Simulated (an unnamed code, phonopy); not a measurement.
Records of electronic-structure calculations.

```
Grüneisen parameters and expansion of TiC (Fm-3m)
1.0
     0.00000    2.14662    2.14662
     2.14662    0.00000    2.14662
     2.14662    2.14662    0.00000
Ti C
1 1
Direct
  0.00000 0.00000 0.00000
  0.50000 0.50000 0.50000
# method: DFT PBEsol, scalar-relativistic, plane waves, PAW
# program: the unnamed code and phonopy 4.10.0
# settings of one run: cutoff 420 eV, 16×16×16 k-mesh, Methfessel-Paxton occupations, smearing width 0.2 eV, 4×4×4 q-mesh
# cost: 14 runs, 13 min in all on 8 threads of Arm Neoverse V1, shared host (the runs of this entry)
# notes: The database entry behind the starting cell differs from later determinations by our own check (0.1 to 0.3 % short, probably kX units). The fit leaves out the electrons’ free energy, which adds to C_P and to the expansion of a metal at high temperature.
# volume expansion coefficient at 300 K: 17.38 1e-6/K
# isothermal bulk modulus at 300 K: 256.9 GPa
# C_P at 300 K: 17.17 J/mol-atom/K
# Grüneisen parameter at 300 K: 1.577
# mean mode Grüneisen parameter at 300 K: 1.55
```

[Logs are printed without paths, hosts, clocks, repeated set-up lines and the standing remarks that a program may print on its own settings, such as how far it seeks lower states.]

[Hosts, paths, dates, database ids (printed as entryN), source tags and the programs' standing remarks are cut or masked in the printed files.]

[A step with changed settings may run another functional than the one named; its input shows which.]
